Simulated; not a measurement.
# V_P (+1) in a 54-atom cell of BP (F-43m)

Wanted: the geometry of V_P at charge +1 in BP (F-43m), and the states that it brings. We take a cell of 54 host atoms with 1 P taken out.

Main program and level: unnamed code; plane-wave PAW DFT, r2SCAN; relaxation and single points of a defect supercell at fixed charge in a uniform background.

**1. The starting structure**

The cell holds 53 atoms: 27 B and 26 P. Its edges and angles: a = 9.623 Å, b = 9.623 Å, c = 9.623 Å, α = 60.0°, β = 60.0°, γ = 60.0°. It derives from BP (space group F-43m). Nearest the centre at fractional (0.250, 0.583, 0.583): B34 at 1.96 Å, B28 at 1.96 Å, B16 at 1.96 Å, B32 at 1.96 Å, P21 at 3.21 Å, P15 at 3.21 Å, P13 at 3.21 Å, P11 at 3.21 Å. The cell carries charge +1.

As a file:

```xyz
53
Lattice="0.0000 6.8046 6.8046 6.8046 0.0000 6.8046 6.8046 6.8046 0.0000" Properties=species:S:1:pos:R:3 pbc="T T T"
B     0.0000    0.0000    0.0000
P     3.4023    3.4023    3.4023
B     2.2682    2.2682    0.0000
P     5.6705    5.6705    3.4023
B     4.5364    4.5364    0.0000
P     7.9386    7.9386    3.4023
B     2.2682    0.0000    2.2682
P     5.6705    3.4023    5.6705
B     4.5364    2.2682    2.2682
B     6.8046    4.5364    2.2682
P    10.2068    7.9386    5.6705
B     4.5364    0.0000    4.5364
P     7.9386    3.4023    7.9386
B     6.8046    2.2682    4.5364
P    10.2068    5.6705    7.9386
B     9.0727    4.5364    4.5364
P    12.4750    7.9386    7.9386
B     0.0000    2.2682    2.2682
P     3.4023    5.6705    5.6705
B     2.2682    4.5364    2.2682
P     5.6705    7.9386    5.6705
B     4.5364    6.8046    2.2682
P     7.9386   10.2068    5.6705
B     2.2682    2.2682    4.5364
P     5.6705    5.6705    7.9386
B     4.5364    4.5364    4.5364
P     7.9386    7.9386    7.9386
B     6.8046    6.8046    4.5364
P    10.2068   10.2068    7.9386
B     4.5364    2.2682    6.8046
P     7.9386    5.6705   10.2068
B     6.8046    4.5364    6.8046
P    10.2068    7.9386   10.2068
B     9.0727    6.8046    6.8046
P    12.4750   10.2068   10.2068
B     0.0000    4.5364    4.5364
P     3.4023    7.9386    7.9386
B     2.2682    6.8046    4.5364
P     5.6705   10.2068    7.9386
B     4.5364    9.0727    4.5364
P     7.9386   12.4750    7.9386
B     2.2682    4.5364    6.8046
P     5.6705    7.9386   10.2068
B     4.5364    6.8046    6.8046
P     7.9386   10.2068   10.2068
B     6.8046    9.0727    6.8046
P    10.2068   12.4750   10.2068
B     4.5364    4.5364    9.0727
P     7.9386    7.9386   12.4750
B     6.8046    6.8046    9.0727
P    10.2068   10.2068   12.4750
B     9.0727    9.0727    9.0727
P    12.4750   12.4750   12.4750
```

Known beforehand: the electronic dielectric constant, 9.31, and the static one, 9.42, computed on the host (DFPT, PBEsol, on the r2SCAN cell), and a cell off the functional's own equilibrium shifts the ionic part.

The cell's shortest repeat is 9.6 Å.

**2. Geometry, r2SCAN**

Each atom starts 0.05 Å or so off its site in a random direction: a symmetric start keeps its symmetry, and would miss off-centre moves and Jahn–Teller distortions. Forces are taken on a 2×2×2 shifted mesh. The cell holds 1 electron fewer than the neutral one, with a uniform background that keeps it neutral on the whole.

The input, qp1.relax/input.yaml:

```yaml
crystal:
  lattice:
    - [0.0, 2.26818541, 2.26818541]
    - [2.26818541, 0.0, 2.26818541]
    - [2.26818541, 2.26818541, 0.0]
  atoms:
    - { symbol: B, position: [0.0, 0.0, 0.0] }
    - { symbol: P, position: [0.75, 0.75, 0.75] }
  supercell: [3, 3, 3]
  defects: [{ vacancy: 9 }]
total_charge: 1
basis:
  ecutwfc: 500
  xc_grid: 2
hamiltonian:
  xc: r2scan
  pseudopotentials: { kind: paw, paw: { folder: soft_1 } }
kpoints:
  mp_grid: { grid: [2, 2, 2], shift: [0.5, 0.5, 0.5] }
scf:
  occupations: { method: fixed }
  max_iter: 60
output:
  forces: true
  charged_corrections: { epsilon: 9.31, static_epsilon: 9.42 }
relax:
  f_tol: 0.02
  max_steps: 80
  random_displacement: { amplitude: 0.05, seed: 3615 }
checkpoint:
  write: "../qp1.relax.run"
  compress: false
  write_wavefunctions: true
  write_every: 100000
```

Command:

```
$ dft run input.yaml --threads 4 --pin off --max-ram 7536MiB --backend cpu --events-out ev --progress --plain --runs-dir out
```

Numbers of over 12 decimals in the logs are rounded to 6 here.

What it wrote:

```text
[... repeated set-up lines and file paths are left out, and long positions are rounded to six places ...]
Engine: dft, x86_64-unknown-linux-gnu
Pseudopotentials: kind: paw
Pseudopotential: B, paw, valence charge 3, recommended cutoff 500 eV (meta_gga), soft_1/B.paw
Pseudopotential: P, paw, valence charge 5, recommended cutoff 500 eV (meta_gga), soft_1/P.paw
Functional definition: r2SCAN
  parameter k0 = 0.174
  parameter k1 = 0.065
  parameter a1 = 4.9479
  exchange = r2scan_x(k0 = k0, k1 = k1, a1 = a1)
  correlation = r2scan_c
Crystal: 53 atoms, lattice volume = 630.129 Å³
Basis set: ecut = 500 eV, 16049 PW (Γ), exchange–correlation on 144×144×144 points (8 copies of the dense FFT grid, shifted against one another)
Bands: 158, of which v1, the nominal top of the filled ones, is band 105 counted from 1 (104 counted from 0)
Symmetry: 1 space group operations
k-points: 4 of 8 (time reversal used)
Non-local potential: B, projectors of the file, l = 0: 2, l = 1: 2, l = 2: 1
Non-local potential: P, projectors of the file, l = 0: 2, l = 1: 2, l = 2: 1
PAW form: soft (Blöchl's): semilocal exchange-correlation on the pseudo side does not see the compensation charge
PAW frozen core: B, regenerated for the run's functional (the file was generated under x = pbe(κ = 0.804, μ = 0.219515), c = pbe(β = 0.066725))
PAW frozen core: P, regenerated for the run's functional (the file was generated under x = pbe(κ = 0.804, μ = 0.219515), c = pbe(β = 0.066725))
PAW one-centre angular grid: B, 302 points (default); XC on 223 of its mesh's 2233 points in the sphere
PAW one-centre angular grid: P, 302 points (default); XC on 160 Gauss nodes
Initial density: superposition of atomic densities (chi_scale 0.1, normalization cell, long waves kept (reshape's long-wave potential 0.02 eV rms))
Initial wavefunctions: pseudopotential atomic-orbital guess
Functional: x = r2scan, c = r2scan; τ floored in thin density (d = 2e-4 eV/Å³)
SCF iter   1: F=—  HF=-24003.354463 eV  |F-HF|=—  |Δ(HF+E_count)|=         —  Δρ=8.51e-2  dr2=4.94e1  dr2_τ=5.32e0  ethr=3.10e-3  ⟨swp⟩=6.0  Hψ=2500  notcnv=0  defer=195
preconditioner: auto → Resta (q_TF=auto, 2.272 Å⁻¹)  ε∞=4.5  [insulator: Δε(μ)=1.480 eV  Ē_g=11.516 eV  n_scr=136 (ndim 8)  ℏωp=21.4 eV  f_vac=0.000  ε∞_Penn≈4.5]
SCF iter   2: F=—  HF=-23994.303327 eV  |F-HF|=—  |Δ(HF+E_count)|=    9.05e0  Δρ=4.25e-2  dr2=1.08e1  dr2_τ=2.26e-1  ethr=3.10e-3  ⟨swp⟩=3.0  Hψ=1111  notcnv=0  defer=203
SCF iter   3: F=—  HF=-23993.237411 eV  |F-HF|=—  |Δ(HF+E_count)|=    1.07e0  Δρ=8.15e-3  dr2=4.53e-1  dr2_τ=1.77e-2  ethr=3.10e-3  ⟨swp⟩=3.0  Hψ=874  notcnv=0  defer=200
SCF iter   4: F=—  HF=-23993.264968 eV  |F-HF|=—  |Δ(HF+E_count)|=   2.76e-2  Δρ=1.44e-3  dr2=1.01e-2  dr2_τ=6.29e-4  ethr=2.16e-4  ⟨swp⟩=3.0  Hψ=869  notcnv=0  defer=204
SCF iter   5: F=—  HF=-23993.269484 eV  |F-HF|=—  |Δ(HF+E_count)|=   4.52e-3  Δρ=2.55e-4  dr2=7.01e-4  dr2_τ=3.63e-5  ethr=4.80e-6  ⟨swp⟩=3.2  Hψ=867  notcnv=0  defer=204
SCF iter   6: F=—  HF=-23993.269315 eV  |F-HF|=—  |Δ(HF+E_count)|=   1.69e-4  Δρ=6.26e-5  dr2=3.38e-5  dr2_τ=1.25e-6  ethr=3.34e-7  ⟨swp⟩=2.5  Hψ=1067  notcnv=0  defer=204
SCF iter   7: F=-23993.269316 eV  HF=-23993.269317 eV  |F-HF|=9.65e-7  |Δ(HF+E_count)|=   1.66e-6  Δρ=1.41e-5  dr2=1.97e-6  dr2_τ=9.24e-8  ethr=4.76e-9  ⟨swp⟩=5.0  Hψ=2055  notcnv=0
SCF 1 converged in 7 iterations: F = -23993.269316 eV  dr2 = 1.97e-6
  greatest PAW one-centre occupation: 0.764 electrons in one spin orbital (limit 2), on the P atom at site 48 (counted from 0), in its partial waves of l = 0
relax step   1: F+E_penalty+E_count = -23993.26931570 eV  Δ(F+E_penalty+E_count) = +0.000e0 eV  max|allowed force component| = 2.193e0 eV/Å  Δτ_max = 0.0000 Å  (7 SCF iters, dr2 threshold 1.00e-5 eV, accepted)
[... the SCF cycles and remarks between the steps are left out from here to the last step ...]
relax step   2: F+E_penalty+E_count = -23994.79656851 eV  Δ(F+E_penalty+E_count) = -1.527e0 eV  max|allowed force component| = 1.129e0 eV/Å  Δτ_max = 0.1464 Å  (5 SCF iters, dr2 threshold 1.00e-4 eV, accepted)
relax step   3: F+E_penalty+E_count = -23995.25633057 eV  Δ(F+E_penalty+E_count) = -4.598e-1 eV  max|allowed force component| = 7.504e-2 eV/Å  Δτ_max = 0.0585 Å  (5 SCF iters, dr2 threshold 7.96e-5 eV, accepted)
relax step   4: F+E_penalty+E_count = -23995.26046042 eV  Δ(F+E_penalty+E_count) = -4.130e-3 eV  max|allowed force component| = 2.237e-2 eV/Å  Δτ_max = 0.0254 Å  (6 SCF iters, accepted)
SCF iter   1: F=—  HF=-23995.260744 eV  |F-HF|=—  |Δ(HF+E_count)|=         —  Δρ=1.25e-4  dr2=1.13e-4  dr2_τ=3.84e-5  ethr=6.15e-7  ⟨swp⟩=5.0  Hψ=1267  notcnv=0  defer=203
SCF iter   2: F=—  HF=-23995.260752 eV  |F-HF|=—  |Δ(HF+E_count)|=   8.34e-6  Δρ=6.64e-5  dr2=2.41e-5  dr2_τ=3.01e-7  ethr=5.39e-8  ⟨swp⟩=2.2  Hψ=854  notcnv=0  defer=203
SCF iter   3: F=—  HF=-23995.260544 eV  |F-HF|=—  |Δ(HF+E_count)|=   2.08e-4  Δρ=1.42e-5  dr2=1.56e-6  dr2_τ=9.74e-8  ethr=1.15e-8  ⟨swp⟩=2.0  Hψ=735  notcnv=0  defer=203
SCF iter   4: F=—  HF=-23995.260544 eV  |F-HF|=—  |Δ(HF+E_count)|=   4.21e-9  Δρ=3.66e-6  dr2=1.19e-7  dr2_τ=4.11e-9  ethr=7.42e-10  ⟨swp⟩=2.8  Hψ=757  notcnv=0  defer=203
SCF iter   5: F=-23995.260544 eV  HF=-23995.260544 eV  |F-HF|=2.98e-10  |Δ(HF+E_count)|=   2.19e-8  Δρ=9.79e-7  dr2=9.62e-9  dr2_τ=3.74e-10  ethr=4.76e-11  ⟨swp⟩=5.0  Hψ=1853  notcnv=0
SCF 5 converged in 5 iterations: F = -23995.260544 eV  dr2 = 9.62e-9
relax step   5: F+E_penalty+E_count = -23995.26054400 eV  Δ(F+E_penalty+E_count) = -8.358e-5 eV  max|allowed force component| = 8.628e-3 eV/Å  Δτ_max = 0.0028 Å  (5 SCF iters, accepted)
NSCF: frozen V_eff on 4 k-points
the band table was solved once a step of the walk had ended and its energy, with any forces and stress, was formed, with the checks that follow a solve (3952 applications of the Hamiltonian). They found nothing against the state; [...]
iter 1 solved again at ethr=4.63e-12 eV; its pass at ethr=3.10e-3 eV (dr2=9.71e-9 eV) is discarded
SCF iter   1: F=—  HF=-23995.260544 eV  |F-HF|=—  |Δ(HF+E_count)|=         —  Δρ=9.80e-7  dr2=9.66e-9  dr2_τ=3.76e-10  ethr=4.63e-12  ⟨swp⟩=1.0  Hψ=1760  notcnv=0
SCF iter   2: F=-23995.260544 eV  HF=-23995.260544 eV  |F-HF|=1.04e-9  |Δ(HF+E_count)|=   1.52e-9  Δρ=6.18e-7  dr2=3.34e-9  dr2_τ=4.15e-11  ethr=4.60e-12  ⟨swp⟩=3.0  Hψ=1226  notcnv=0
SCF 6 converged in 2 iterations: F = -23995.260544 eV  dr2 = 3.34e-9
NSCF: frozen V_eff on 4 k-points
the band table was solved once a step of the walk had ended and its energy, with any forces and stress, was formed, with the checks that follow a solve (2436 applications of the Hamiltonian). They found nothing against the state; [...]
SCF converged after 2 iterations
Free energy (F): -23995.260544 eV
Harris-Foulkes:  -23995.260544 eV  (|F-HF|=1.04e-9)
Internal energy: -23995.260544 eV  (E = F + TS)
E sigma→0 (E₀):  -23995.260544 eV
Fermi energy:    8.399048 eV
--- Per-component energies (eV) ---
  E_band       = 424.146448
  E_kinetic    = 3157.287057
  E_local      = -1868.335577  (includes V_loc(G=0)·N_el)
  E_nonlocal   = 1018.688283
  E_hartree    = 553.839841
  E_xc         = -2655.289255
  E_vxc        = -2853.222525  (∫ρ·V_xc dr)
  E_paw        = -16864.978047  (= ΣΔE_a)
  E_vpaw       = -267.579734  (= ΣTr[D̂ρ^β])
  E_aug_tail   = 0.000007  (compensation charges beyond the density's cutoff)
  E_vtau       = 129.629784  (kinetic-family band-sum trace: ∫τ·v_τ [+ j·A + Jᵃ·Aᵃ] dr)
  E_ewald      = -7333.613016
  E_core_change = -2.859838  (= ΣΔE_core)
  E_smearing   = -0.000000  (= −TS)
  E_closure    = 0.000000  (closes the sum)
  E_deformation_potential = 15.860424  (in the stress; not in F)
  Σ components = -23995.260544   (vs F -23995.260544, Δ=0.00e0)
--- Forces (eV/Å), atoms counted from 1 ---
  atom   1  B      0.00376866    -0.00251817    -0.00400519
  atom   2  P      0.00176351    -0.00021839    -0.00116394
  [... 5 atoms left out ...]
  atom   8  P     -0.00065231     0.00086981    -0.00501943
  [... 2 atoms left out ...]
  atom  11  P      0.00183119     0.00163736    -0.00459988
  [... 1 atom left out ...]
  atom  13  P      0.00352702     0.00088241    -0.00128170
  [... 1 atom left out ...]
  atom  15  P      0.00034895    -0.00603089     0.00080134
  atom  16  B      0.00447848    -0.00157854    -0.00265291
  [... 4 atoms left out ...]
  atom  21  P     -0.00002905    -0.00140374     0.00500304
  [... 3 atoms left out ...]
  atom  25  P      0.00066636     0.00451365    -0.00179936
  [... 2 atoms left out ...]
  atom  28  B     -0.00046701     0.00141321    -0.00228344
  [... 3 atoms left out ...]
  atom  32  B     -0.00039568    -0.00383792     0.00267259
  [... 1 atom left out ...]
  atom  34  B      0.00039053     0.00099392    -0.00006486
  [... 19 atoms left out ...]
  max |Σ_I F_I| component: 3.98e-3 eV/Å
--- Charged-cell corrections in eV (Makov–Payne, q = +1.000 e, ε = 9.420) ---
  F (periodic)     = -23995.260544  (uncorrected; the corrections below are reported, never added to it)
  E_corr1          = +0.257494  (monopole, q²α_M/2εL)
  F Makov-Payne    = -23995.003050  (F + E_corr1; no measured alignment; for a localised charge, not one spread in a band: unchecked)
  no potential alignment in this run, which stands beside a crystal: run the host's input off dft write-host-input, and read the two finished runs by dft place-levels (neither reads a slab, a wire or a sheet, whose cell leaves a vacuum)
--- Band table (eV) ---
  k-point 0: bands = ["-7.2093", "-6.2005", "-5.5899", "-5.5898", [... 150 left out ...] "14.9044", "15.1426", "15.5070", "15.5071"]
  k-point 1: bands = ["-6.8742", "-6.5286", "-6.1818", "-5.9055", [... 150 left out ...] "15.1671", "15.2190", "15.3289", "15.3312"]
  [... further k-points left out ...]
--- Relaxed structure (5 steps of the walk, 5 accepted, 0 SCFs on fresh bases) ---
  F+E_penalty+E_count = -23995.26054400 eV   max|allowed force component| = 8.628e-3 eV/Å
  atoms:
    - { symbol: B, position: [0.000575, -0.000429, -0.000169] }
    - { symbol: P, position: [0.250515, 0.249525, 0.249790] }
    [... 5 atoms left out ...]
    - { symbol: P, position: [0.249276, 0.581332, 0.252519] }
    [... 2 atoms left out ...]
    - { symbol: P, position: [0.249436, 0.581483, 0.916249] }
    [... 1 atom left out ...]
    - { symbol: P, position: [0.249379, 0.916465, 0.252187] }
    [... 1 atom left out ...]
    - { symbol: P, position: [0.249436, 0.916001, 0.581763] }
    - { symbol: B, position: [-0.023392, 0.674226, 0.674470] }
    [... 4 atoms left out ...]
    - { symbol: P, position: [0.584411, 0.251914, 0.581702] }
    [... 3 atoms left out ...]
    - { symbol: P, position: [0.584424, 0.581427, 0.252178] }
    [... 2 atoms left out ...]
    - { symbol: B, position: [0.342189, 0.308622, 0.674507] }
    [... 3 atoms left out ...]
    - { symbol: B, position: [0.342194, 0.674220, 0.308904] }
    [... 1 atom left out ...]
    - { symbol: B, position: [0.341363, 0.673428, 0.673677] }
    [... 19 atoms left out ...]
```

Elapsed: 2.3 min, on 4 threads of Intel Xeon Platinum 8259CL at 2.50GHz (Skylake/Cascade Lake), shared host; peak memory 3 GiB.

Step by step:

```csv
step,energy less that of the first step (eV),largest force component (eV/Å)
1,0.0000,2.1930
2,-1.5273,1.1286
3,-1.9870,0.0750
4,-1.9911,0.0224
5,-1.9912,0.0086
```

The atoms that moved most (Å, from the sites as typed, ahead of the random displacement, the mean shift of all atoms taken out):

```csv
atom,dx,dy,dz,length
B28,-0.109,0.110,-0.109,0.190
B32,-0.109,-0.109,0.110,0.190
B16,0.110,-0.109,-0.109,0.190
B34,0.099,0.099,0.099,0.172
P4,0.009,-0.020,0.009,0.024
P45,-0.020,0.009,0.009,0.024
P8,0.009,0.009,-0.020,0.024
P27,-0.018,-0.010,-0.010,0.023
```

The largest force component ends at 0.0086 eV/Å, within the tolerance of 0.02 eV/Å. The energy fell by 1.99 eV, counted from the randomly displaced start.

Neighbours of the ideal centre at the end:

```csv
atom,distance (Å)
B34,2.136
B16,2.148
B32,2.156
B28,2.158
P15,3.191
P51,3.192
P45,3.192
P11,3.192
P47,3.193
P13,3.196
P8,3.197
P27,3.197
P4,3.198
P6,3.199
P25,3.203
P21,3.204
```

(Continued in part 2 of 2.)

[Logs are printed without paths, hosts, clocks, repeated set-up lines and the standing remarks that a program may print on its own settings, such as how far it seeks lower states.]

[Hosts, paths, dates, database ids (printed as entryN), source tags and the programs' standing remarks are cut or masked in the printed files.]

[A defect's name tells the site on which it was built; relaxed atoms can leave that site.]

[For some hosts the program warned that the k-mesh of the response run may be too coarse for force constants and the static dielectric constant; such warnings are not shown here.]
